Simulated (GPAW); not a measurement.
# Near-edge structure at the N K edge of HfBrN (R-3m)

What does one-electron theory with a core hole give for the N K edge of HfBrN (R-3m)?

Calculated with GPAW 26.7.0; X-ray absorption from dipole matrix elements to empty bands, plane-wave PAW LDA, without spin-orbit coupling.

Report form: the programs' logs are mostly left out.

### Step 1. The structure

It takes space group R-3m (No. 166, trigonal). The conventional cell has a = 3.605 Å, b = 3.605 Å, c = 30.197 Å, α = 90.00°, β = 90.00°, γ = 120.00°. Nearest to Hf lie 4 N at 2.12 to 2.14 Å and 3 Br at 2.87 Å. Br has 3 Hf at 2.87 Å nearest. N has 4 Hf at 2.12 to 2.14 Å nearest. Farther neighbours and most contacts between anions are not listed.

### Step 2. The field without a hole

A plain self-consistent run shows whether there is a gap, which decides the set-up of the core-hole run.

scf.py

```python
import numpy as np
from ase import Atoms
from ase.parallel import parprint, paropen
from gpaw import GPAW, PW, FermiDirac, Mixer, MixerDif, setup_paths
from gpaw.test import gen
setup_paths.insert(0, '.')
gen('N', name='nch1s', xcname='LDA', corehole=(1, 0, 0), write_xml=True)
from gpaw.mpi import world
world.barrier()

atoms = Atoms('Hf2Br2N2',
    cell=[[1.80225504, 1.04053244, 10.06582497],
     [-1.80225504, 1.04053244, 10.06582497],
     [0, -2.08106487, 10.06582497]],
    scaled_positions=[[0.79076912, 0.79076912, 0.79076912],
     [0.20923088, 0.20923088, 0.20923088],
     [0.60799852, 0.60799852, 0.60799852],
     [0.39200148, 0.39200148, 0.39200148],
     [0.86176824, 0.86176824, 0.86176824],
     [0.13823176, 0.13823176, 0.13823176]],
    pbc=True)
atoms.calc = calc = GPAW(legacy_gpaw=True, mode=PW(500, force_complex_dtype=True), xc='LDA', setups={4: 'nch1s'},
    kpts={'size': (8, 8, 8), 'gamma': True}, occupations=FermiDirac(0.05),
    charge=0, mixer=Mixer(0.1, 5, 50), maxiter=150,
    convergence={'density': 0.0001, 'eigenstates': 1e-6}, txt='scf.txt')
energy = atoms.get_potential_energy() + calc.get_reference_energy()
ef = calc.get_fermi_level()
out = dict(energy=energy, fermi=ef, forces=atoms.get_forces().tolist())
parprint(f'all-electron energy {energy:.4f} eV, Fermi level {ef:.4f} eV')
ev = np.array([[calc.get_eigenvalues(k, s) for k in range(len(calc.get_ibz_k_points()))] for s in range(calc.get_number_of_spins())])
out['homo'], out['lumo'], out['counts'] = ev[ev < ef].max(), ev[ev > ef].min(), sorted(set((ev < ef).sum((0, 2)).tolist()))
out['filled'] = (ev[:, 0] < ef).sum(1).tolist()
import json
with paropen('out.json', 'w') as f:
    json.dump(out, f)
```

On the command line:

```console
OMP_NUM_THREADS=1 mpirun -n 4 gpaw python scf.py
```

The job ended after 10 min (4 MPI ranks of Arm Neoverse V1, shared host; peak memory 0.51 GiB).

The mesh shows a gap of 1.86 eV, so the hole is first treated in a charged cell, without the excited electron.

### Step 3. Spectrum without a core hole, 

This cheap baseline ignores the attraction of the hole: it shows the absorber's empty states as they are in the ground state. The data set with a hole of occupation 0 only carries the core orbital.

xas.py

```python
import numpy as np
from ase import Atoms
from ase.parallel import parprint, paropen
from gpaw import GPAW, PW, FermiDirac, Mixer, MixerDif, setup_paths
from gpaw.test import gen
setup_paths.insert(0, '.')
gen('N', name='nch1s', xcname='LDA', corehole=(1, 0, 0), write_xml=True)
from gpaw.mpi import world
world.barrier()

atoms = Atoms('Hf2Br2N2',
    cell=[[1.80225504, 1.04053244, 10.06582497],
     [-1.80225504, 1.04053244, 10.06582497],
     [0, -2.08106487, 10.06582497]],
    scaled_positions=[[0.79076912, 0.79076912, 0.79076912],
     [0.20923088, 0.20923088, 0.20923088],
     [0.60799852, 0.60799852, 0.60799852],
     [0.39200148, 0.39200148, 0.39200148],
     [0.86176824, 0.86176824, 0.86176824],
     [0.13823176, 0.13823176, 0.13823176]],
    pbc=True)
atoms.calc = calc = GPAW(legacy_gpaw=True, mode=PW(500, force_complex_dtype=True), xc='LDA', setups={4: 'nch1s'},
    kpts={'size': (8, 8, 8), 'gamma': True}, occupations=FermiDirac(0.02),
    charge=0, mixer=Mixer(0.1, 5, 50), maxiter=150,
    convergence={'density': 0.0001, 'eigenstates': 1e-6}, txt='scf.txt')
energy = atoms.get_potential_energy() + calc.get_reference_energy()
ef = calc.get_fermi_level()
out = dict(energy=energy, fermi=ef, forces=atoms.get_forces().tolist())
parprint(f'all-electron energy {energy:.4f} eV, Fermi level {ef:.4f} eV')
ev = np.array([[calc.get_eigenvalues(k, s) for k in range(len(calc.get_ibz_k_points()))] for s in range(calc.get_number_of_spins())])
out['homo'], out['lumo'], out['counts'] = ev[ev < ef].max(), ev[ev > ef].min(), sorted(set((ev < ef).sum((0, 2)).tolist()))
out['filled'] = (ev[:, 0] < ef).sum(1).tolist()

from ase.units import Ha
from gpaw.xas import dipole_matrix_elements
nb = int(calc.get_number_of_electrons() / 2) + 80
top, nb = nb, nb + 8 + nb // 12
nscf = calc.fixed_density(kpts={'size': (5, 5, 5), 'gamma': True}, nbands=nb,
    convergence={'bands': top, 'eigenstates': 5e-3}, maxiter=60, txt='nscf.txt')
cell = atoms.cell.array
ops = [cell.T @ U.T @ np.linalg.inv(cell.T) for U in nscf.wfs.kd.symmetry.op_scc]
filled = [24]  # bands filled in the ground state, by spin
E = np.arange(-25, 34, 0.1)
fwhm = np.interp(E, [4, 25], [0.9, 3.5])
Y, X, zero, highest = 0, 0, 1e9, 1e9
for spin in range(nscf.get_number_of_spins()):
    wfs = nscf.wfs
    mine = wfs.bd.get_slice()  # this rank's bands
    A = dipole_matrix_elements(wfs.setups[4])
    eps = np.zeros((wfs.kd.nibzkpts, nb))
    d = np.zeros((3, A.shape[1], wfs.kd.nibzkpts, nb), complex)
    for kpt in wfs.kpt_u:
        if kpt.s == spin and 4 in kpt.P_ani:
            eps[kpt.k, mine] = kpt.eps_n * Ha
            d[:, :, kpt.k, mine] = (kpt.weight * wfs.nspins / 2) ** 0.5 * np.inner(A, kpt.P_ani[4])
    world.sum(eps)
    world.sum(d)
    T = np.einsum('amkn,bmkn->abkn', d, d.conj()).real
    T = sum(np.einsum('ai,ijkn,bj->abkn', R, T, R) for R in ops) / len(ops)
    empty = np.ones_like(eps, bool) & (np.arange(nb) >= filled[spin])
    zero, highest = min(zero, eps[empty].min()), min(highest, eps[:, top - 1].min())
    lines = [(eps, T, empty)] if spin == 0 else lines + [(eps, T, empty)]
for eps, T, empty in lines:
    f = np.einsum('aakn->akn', T).reshape(3, -1)
    x = eps.ravel() - zero
    w = np.interp(x, E, fwhm) / 2.35482
    g = np.exp(-0.5 * ((E[:, None] - x) / w) ** 2) / (w * (2 * np.pi) ** 0.5)
    Y = Y + (f * empty.ravel()) @ g.T
    X = X + (f * ~empty.ravel()) @ g.T
out.update(E=E.round(2).tolist(), xas=Y.tolist(), xes=X.tolist(), zero=zero, valid=highest - zero, nk=len(eps), nb=nb)
for i in range(0, len(E), 10):
    parprint(f'{E[i]:7.2f}', *(f'{v:10.3e}' for v in Y[:, i]))
import json
with paropen('out.json', 'w') as f:
    json.dump(out, f)
```

On the command line:

```console
OMP_NUM_THREADS=1 mpirun -n 4 gpaw python xas.py
```

The job ended after 12 min (4 MPI ranks; peak memory 0.04 GiB).

The run was cut off at its time limit.

The time allowed ran out, so this step gives no result.

### Step 4. Reference energy of the supercell

The photon energy needs a difference of total energies, so the cell and mesh of the coming hole run are first run without a hole.

scf.py

```python
import numpy as np
from ase import Atoms
from ase.parallel import parprint, paropen
from gpaw import GPAW, PW, FermiDirac, Mixer, MixerDif, setup_paths
from gpaw.test import gen
setup_paths.insert(0, '.')
gen('N', name='nch1s', xcname='LDA', corehole=(1, 0, 0), write_xml=True)
from gpaw.mpi import world
world.barrier()

atoms = Atoms('Hf8Br8N8',
    cell=[[-3.60451009, 6.24319461, 0],
     [-3.60451009, -6.24319461, 0],
     [3.60451009, -2.08106487, 10.06582497]],
    scaled_positions=[[0.58153824, 0.79076912, 0.37230736],
     [0.58153824, 0.29076912, 0.37230736],
     [0.08153824, 0.29076912, 0.37230736],
     [0.08153824, 0.79076912, 0.37230736],
     [0.41846176, 0.20923088, 0.62769264],
     [0.41846176, 0.70923088, 0.62769264],
     [0.91846176, 0.70923088, 0.62769264],
     [0.91846176, 0.20923088, 0.62769264],
     [0.21599704, 0.60799852, 0.82399556],
     [0.21599704, 0.10799852, 0.82399556],
     [0.71599704, 0.10799852, 0.82399556],
     [0.71599704, 0.60799852, 0.82399556],
     [0.78400296, 0.39200148, 0.17600444],
     [0.78400296, 0.89200148, 0.17600444],
     [0.28400296, 0.89200148, 0.17600444],
     [0.28400296, 0.39200148, 0.17600444],
     [0.72353648, 0.86176824, 0.58530472],
     [0.72353648, 0.36176824, 0.58530472],
     [0.22353648, 0.36176824, 0.58530472],
     [0.22353648, 0.86176824, 0.58530472],
     [0.27646352, 0.13823176, 0.41469528],
     [0.27646352, 0.63823176, 0.41469528],
     [0.77646352, 0.63823176, 0.41469528],
     [0.77646352, 0.13823176, 0.41469528]],
    pbc=True)
atoms.calc = calc = GPAW(legacy_gpaw=True, mode=PW(500, force_complex_dtype=True), xc='LDA', setups={16: 'nch1s'},
    kpts={'size': (2, 2, 2), 'gamma': True}, occupations=FermiDirac(0.02),
    charge=0, mixer=Mixer(0.1, 5, 50), maxiter=150,
    convergence={'density': 0.0001, 'eigenstates': 1e-6}, txt='scf.txt')
energy = atoms.get_potential_energy() + calc.get_reference_energy()
ef = calc.get_fermi_level()
out = dict(energy=energy, fermi=ef, forces=atoms.get_forces().tolist())
parprint(f'all-electron energy {energy:.4f} eV, Fermi level {ef:.4f} eV')
ev = np.array([[calc.get_eigenvalues(k, s) for k in range(len(calc.get_ibz_k_points()))] for s in range(calc.get_number_of_spins())])
out['homo'], out['lumo'], out['counts'] = ev[ev < ef].max(), ev[ev > ef].min(), sorted(set((ev < ef).sum((0, 2)).tolist()))
out['filled'] = (ev[:, 0] < ef).sum(1).tolist()
import json
with paropen('out.json', 'w') as f:
    json.dump(out, f)
```

On the command line:

```console
OMP_NUM_THREADS=1 mpirun -n 4 gpaw python scf.py
```

Elapsed: 2.5 min, on 4 MPI ranks; peak memory 0.51 GiB; 10 min of CPU time.

Reference energy: -3855592.679 eV with the cores included.

### Step 5. Spectrum with FCH, N atom 5

The holes are 7.2 Å apart. In GPAW the data set carries the hole's charge, so charge=0 means a charged cell and charge=-1 a neutral one. The excited electron is left out and a uniform background balances the charge. After the field has converged, empty bands are computed with the density fixed and the dipole matrix elements are summed.

The absorber has 3 Hf at 2.12 Å and 1 Hf at 2.14 Å (distorted tetrahedral, site symmetry 3m).

xas.py

```python
import numpy as np
from ase import Atoms
from ase.parallel import parprint, paropen
from gpaw import GPAW, PW, FermiDirac, Mixer, MixerDif, setup_paths
from gpaw.test import gen
setup_paths.insert(0, '.')
gen('N', name='fch1s', xcname='LDA', corehole=(1, 0, 1), write_xml=True)
from gpaw.mpi import world
world.barrier()

atoms = Atoms('Hf8Br8N8',
    cell=[[-3.60451009, 6.24319461, 0],
     [-3.60451009, -6.24319461, 0],
     [3.60451009, -2.08106487, 10.06582497]],
    scaled_positions=[[0.58153824, 0.79076912, 0.37230736],
     [0.58153824, 0.29076912, 0.37230736],
     [0.08153824, 0.29076912, 0.37230736],
     [0.08153824, 0.79076912, 0.37230736],
     [0.41846176, 0.20923088, 0.62769264],
     [0.41846176, 0.70923088, 0.62769264],
     [0.91846176, 0.70923088, 0.62769264],
     [0.91846176, 0.20923088, 0.62769264],
     [0.21599704, 0.60799852, 0.82399556],
     [0.21599704, 0.10799852, 0.82399556],
     [0.71599704, 0.10799852, 0.82399556],
     [0.71599704, 0.60799852, 0.82399556],
     [0.78400296, 0.39200148, 0.17600444],
     [0.78400296, 0.89200148, 0.17600444],
     [0.28400296, 0.89200148, 0.17600444],
     [0.28400296, 0.39200148, 0.17600444],
     [0.72353648, 0.86176824, 0.58530472],
     [0.72353648, 0.36176824, 0.58530472],
     [0.22353648, 0.36176824, 0.58530472],
     [0.22353648, 0.86176824, 0.58530472],
     [0.27646352, 0.13823176, 0.41469528],
     [0.27646352, 0.63823176, 0.41469528],
     [0.77646352, 0.63823176, 0.41469528],
     [0.77646352, 0.13823176, 0.41469528]],
    pbc=True)
atoms.calc = calc = GPAW(legacy_gpaw=True, mode=PW(500, force_complex_dtype=True), xc='LDA', setups={16: 'fch1s'},
    kpts={'size': (2, 2, 2), 'gamma': True}, occupations=FermiDirac(0.02),
    charge=0, mixer=Mixer(0.1, 5, 50), maxiter=150,
    convergence={'density': 0.0001, 'eigenstates': 1e-6}, txt='scf.txt')
energy = atoms.get_potential_energy() + calc.get_reference_energy()
ef = calc.get_fermi_level()
out = dict(energy=energy, fermi=ef, forces=atoms.get_forces().tolist())
parprint(f'all-electron energy {energy:.4f} eV, Fermi level {ef:.4f} eV')
ev = np.array([[calc.get_eigenvalues(k, s) for k in range(len(calc.get_ibz_k_points()))] for s in range(calc.get_number_of_spins())])
out['homo'], out['lumo'], out['counts'] = ev[ev < ef].max(), ev[ev > ef].min(), sorted(set((ev < ef).sum((0, 2)).tolist()))
out['filled'] = (ev[:, 0] < ef).sum(1).tolist()

from ase.units import Ha
from gpaw.xas import dipole_matrix_elements
nb = int(calc.get_number_of_electrons() / 2) + 311
top, nb = nb, nb + 8 + nb // 12
nscf = calc.fixed_density(kpts={'size': (3, 3, 3), 'gamma': True}, nbands=nb,
    convergence={'bands': top, 'eigenstates': 5e-3}, maxiter=60, txt='nscf.txt')
cell = atoms.cell.array
ops = [cell.T @ U.T @ np.linalg.inv(cell.T) for U in nscf.wfs.kd.symmetry.op_scc]
filled = [96]  # bands filled in the ground state, by spin
E = np.arange(-6, 34, 0.1)
fwhm = np.interp(E, [4, 25], [0.9, 3.5])
Y, X, zero, highest = 0, 0, 1e9, 1e9
for spin in range(nscf.get_number_of_spins()):
    wfs = nscf.wfs
    mine = wfs.bd.get_slice()  # this rank's bands
    A = dipole_matrix_elements(wfs.setups[16])
    eps = np.zeros((wfs.kd.nibzkpts, nb))
    d = np.zeros((3, A.shape[1], wfs.kd.nibzkpts, nb), complex)
    for kpt in wfs.kpt_u:
        if kpt.s == spin and 16 in kpt.P_ani:
            eps[kpt.k, mine] = kpt.eps_n * Ha
            d[:, :, kpt.k, mine] = (kpt.weight * wfs.nspins / 2) ** 0.5 * np.inner(A, kpt.P_ani[16])
    world.sum(eps)
    world.sum(d)
    T = np.einsum('amkn,bmkn->abkn', d, d.conj()).real
    T = sum(np.einsum('ai,ijkn,bj->abkn', R, T, R) for R in ops) / len(ops)
    empty = np.ones_like(eps, bool) & (np.arange(nb) >= filled[spin])
    zero, highest = min(zero, eps[empty].min()), min(highest, eps[:, top - 1].min())
    lines = [(eps, T, empty)] if spin == 0 else lines + [(eps, T, empty)]
for eps, T, empty in lines:
    f = np.einsum('aakn->akn', T).reshape(3, -1)
    x = eps.ravel() - zero
    w = np.interp(x, E, fwhm) / 2.35482
    g = np.exp(-0.5 * ((E[:, None] - x) / w) ** 2) / (w * (2 * np.pi) ** 0.5)
    Y = Y + (f * empty.ravel()) @ g.T
    X = X + (f * ~empty.ravel()) @ g.T
out.update(E=E.round(2).tolist(), xas=Y.tolist(), xes=X.tolist(), zero=zero, valid=highest - zero, nk=len(eps), nb=nb)
for i in range(0, len(E), 10):
    parprint(f'{E[i]:7.2f}', *(f'{v:10.3e}' for v in Y[:, i]))
import json
with paropen('out.json', 'w') as f:
    json.dump(out, f)
```

On the command line:

```console
OMP_NUM_THREADS=1 mpirun -n 4 gpaw python xas.py
```

Run time: 15 min. Hardware: 4 MPI ranks; peak memory 0.96 GiB.

The N K spectrum, N atom 5, full core hole (charged cell) (energy from the lowest empty level; intensity scaled to a mean of 1 over the first 20 eV; polarised curves are means over the symmetry-equivalent atoms):

```csv
E (eV),isotropic,ε ⊥ c,ε ∥ c
-2.0,0.00,0.00,0.00
-1.4,0.00,0.00,0.00
-0.8,0.01,0.01,0.00
-0.2,0.11,0.16,0.00
0.4,0.46,0.66,0.07
1.0,0.74,0.81,0.60
1.6,1.27,1.07,1.68
2.2,1.21,1.24,1.16
2.8,0.89,0.88,0.92
3.4,1.12,0.95,1.45
4.0,2.42,2.30,2.65
4.6,2.77,2.94,2.42
5.2,1.58,1.75,1.23
5.8,1.39,1.63,0.92
6.4,1.08,1.17,0.89
7.0,0.90,0.89,0.92
7.6,0.90,0.93,0.85
8.2,0.78,0.79,0.76
8.8,0.76,0.73,0.83
9.4,0.86,0.81,0.98
10.0,0.90,0.85,0.99
10.6,0.89,0.90,0.87
11.2,0.92,0.98,0.81
11.8,1.00,1.07,0.87
12.4,1.11,1.14,1.06
13.0,1.19,1.16,1.27
13.6,1.17,1.10,1.31
14.2,1.04,0.97,1.18
14.8,0.90,0.86,0.98
15.4,0.79,0.79,0.78
16.0,0.69,0.72,0.62
16.6,0.60,0.65,0.51
17.2,0.55,0.60,0.45
17.8,0.53,0.58,0.44
18.4,0.53,0.57,0.46
19.0,0.56,0.59,0.50
19.6,0.60,0.61,0.56
20.2,0.64,0.65,0.63
20.8,0.68,0.68,0.67
21.4,0.70,0.71,0.70
22.0,0.70,0.71,0.69
22.6,0.67,0.68,0.65
23.2,0.63,0.63,0.62
23.8,0.59,0.58,0.59
24.4,0.56,0.55,0.58
25.0,0.54,0.52,0.58
25.6,0.54,0.51,0.59
26.2,0.53,0.50,0.61
26.8,0.53,0.49,0.61
27.4,0.52,0.47,0.61
28.0,0.50,0.45,0.60
28.6,0.49,0.45,0.57
29.2,0.48,0.45,0.54
29.8,0.48,0.45,0.52
30.4,0.48,0.47,0.51
31.0,0.50,0.49,0.53
31.6,0.52,0.51,0.55
```

Main maxima below 24 eV (height): 1.8 eV (1.34), 4.4 eV (3.01), 13.2 eV (1.20) and 21.6 eV (0.71). A K edge sees empty p states; the first features are N p mixed into the empty d states of the Hf neighbours, and the broad ones above probably into the cations' higher empty bands.

The hole costs E(hole) − E(ground) = 394.15 eV, and the lowest empty level of the hole cell on the spectrum's mesh lies at 6.83 eV, which puts the zero at 400.98 eV. One term is added: -7.76 eV, since the hole is spin-paired here and a spin-polarised one costs that much less in the free atom (computed apart). The photon energy is then 393.22 eV. The functional and the charged cell's background leave an error in such absolute values: in the free atom LDA prices this hole 3.5 eV below PBE (computed apart), and PBE is itself good to a few eV.

### Step 6. Excitation energy, N atom 5

With the excited electron kept in the cell the system stays neutral, and the energy difference is an excitation energy by itself. In a small cell that electron takes up a good share of the lowest empty band, or all of one, which shifts the value from the true onset.

Changed against the first core-hole run: core hole to XCH, with the smearing that suits a partly filled band.

scf.py, as its differences from that of step 4:

```diff
@@ -6,3 +6,3 @@
 setup_paths.insert(0, '.')
-gen('N', name='nch1s', xcname='LDA', corehole=(1, 0, 0), write_xml=True)
+gen('N', name='fch1s', xcname='LDA', corehole=(1, 0, 1), write_xml=True)
 from gpaw.mpi import world
@@ -39,5 +39,5 @@
     pbc=True)
-atoms.calc = calc = GPAW(legacy_gpaw=True, mode=PW(500, force_complex_dtype=True), xc='LDA', setups={16: 'nch1s'},
-    kpts={'size': (2, 2, 2), 'gamma': True}, occupations=FermiDirac(0.02),
-    charge=0, mixer=Mixer(0.1, 5, 50), maxiter=150,
+atoms.calc = calc = GPAW(legacy_gpaw=True, mode=PW(500, force_complex_dtype=True), xc='LDA', setups={16: 'fch1s'},
+    kpts={'size': (2, 2, 2), 'gamma': True}, occupations=FermiDirac(0.04),
+    charge=-1, mixer=Mixer(0.1, 5, 50), maxiter=150,
     convergence={'density': 0.0001, 'eigenstates': 1e-6}, txt='scf.txt')
```

On the command line:

```console
OMP_NUM_THREADS=1 mpirun -n 4 gpaw python scf.py
```

Elapsed: 2.7 min, on 4 MPI ranks; peak memory 0.51 GiB.

The total-energy difference is 401.52 eV. With the free-atom term of -7.76 eV for this edge, the photon energy is 393.76 eV.

[end of part 1 of 2]

[Logs are printed without paths, hosts, clocks, repeated set-up lines and the standing remarks that a program may print on its own settings, such as how far it seeks lower states.]

[Hosts, paths, dates, database ids (printed as entryN), source tags and the programs' standing remarks are cut or masked in the printed files.]

[Lists of maxima count a maximum above −3 eV only where it reaches 4 % of the highest in the window and stands out from its surroundings by 2 % of it (1.5 % where it reaches 55 %); shoulders and weaker maxima are passed over, and of the rest the first, up to two pre-edge ones and the few strongest are named.]
